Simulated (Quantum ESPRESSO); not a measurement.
Computed results, one entry a study.

```cif
data_inp
_symmetry_space_group_name_H-M 'F-43m'
_symmetry_Int_Tables_number 216
_cell_length_a 5.8225
_cell_length_b 5.8225
_cell_length_c 5.8225
_cell_angle_alpha 90.000
_cell_angle_beta 90.000
_cell_angle_gamma 90.000
_cell_volume 197.40
loop_
_atom_site_label
_atom_site_type_symbol
_atom_site_symmetry_multiplicity
_atom_site_Wyckoff_symbol
_atom_site_fract_x
_atom_site_fract_y
_atom_site_fract_z
_atom_site_occupancy
In1 In 4 a 0.00000 0.00000 0.00000 1
P1 P 4 d 0.25000 0.25000 0.75000 1
_calc_subject 'InP (F-43m): modes at Γ and the response to a field'
_calc_method 'DFT LDA, scalar-relativistic, plane waves, PseudoDojo norm-conserving pseudopotentials'
_calc_program 'Quantum ESPRESSO 7.5'
_calc_settings_of_one_run 'cutoff 77 Ry, 12×12×12 k-mesh, fixed occupations, response threshold 1.00e-18, field response on, q point (0, 0, 0)'
_calc_notes 'The database entry behind the starting cell differs from later determinations by our own check (0.1 to 0.3 % short, probably kX units). The field response is not converged in its k mesh. ε∞, the Born charges and what follows from them are probably not converged in the k mesh. These are harmonic frequencies at zero temperature: anharmonic shifts and linewidths and thermal expansion are left out.'
_calc_space_group_after_relaxation 'F-43m'
_calc_volume_per_atom '24.7 Å³'
_calc_gap_on_the_k_mesh '0.595 eV'
_calc_highest_optical_zone_centre_mode_no_lo_to_term '304.2 cm⁻¹'
_calc_highest_mode_moved_by_the_lo_to_term_probably_not_converged_in_the_k_mesh '334.1 cm⁻¹'
_calc_mean_high_frequency_dielectric_constant_probably_not_converged_in_the_k_mesh '13.2'
_calc_largest_born_charge_in_size_third_of_the_trace_probably_not_converged_in_the_k_mesh '2.49 e'
_calc_mean_static_dielectric_constant_probably_not_converged_in_the_k_mesh '15.9'
_calc_imaginary_optical_modes_at_the_zone_centre_no_q_mesh_in_this_session 'none'
```

Measured cost of this study's runs, whether or not they are used above (LDA, InP, 2 atoms), on shared hosts:

| program | run | k-mesh | cutoff | hardware | runs | wall time |
| --- | --- | --- | --- | --- | --- | --- |
| Quantum ESPRESSO's pw.x | SCF | 6×6×6 | 77 Ry | 4 MPI ranks of Arm Neoverse V1 | 1 | 3.8 s |
| Quantum ESPRESSO's pw.x | cell relaxation | 10×10×10 | 92 Ry | 4 MPI ranks of Arm Neoverse V1 | 1 | 65 s |
| Quantum ESPRESSO's pw.x | SCF | 12×12×12 | 77 Ry | 4 MPI ranks of Arm Neoverse V1 | 5 | 18 to 21 s each |
| Quantum ESPRESSO's ph.x | phonons by linear response | 12×12×12 | 77 Ry | 4 MPI ranks of Arm Neoverse V1 | 1 | 7.5 min |
| Quantum ESPRESSO's dynmat.x | zone-centre modes, IR and Raman | 12×12×12 | 77 Ry | 1 thread of Arm Neoverse V1 | 2 | 0.44 to 0.45 s each |

Each time is that of one step. Some steps read the files of earlier runs, which need not all be listed here.

[Host names and launcher messages were left out of these logs when they were recorded.]

[Logs are printed without paths, hosts, clocks, repeated set-up lines and the standing remarks that a program may print on its own settings, such as how far it seeks lower states.]

[Hosts, paths, dates, database ids (printed as entryN), source tags and the programs' standing remarks are cut or masked in the printed files.]
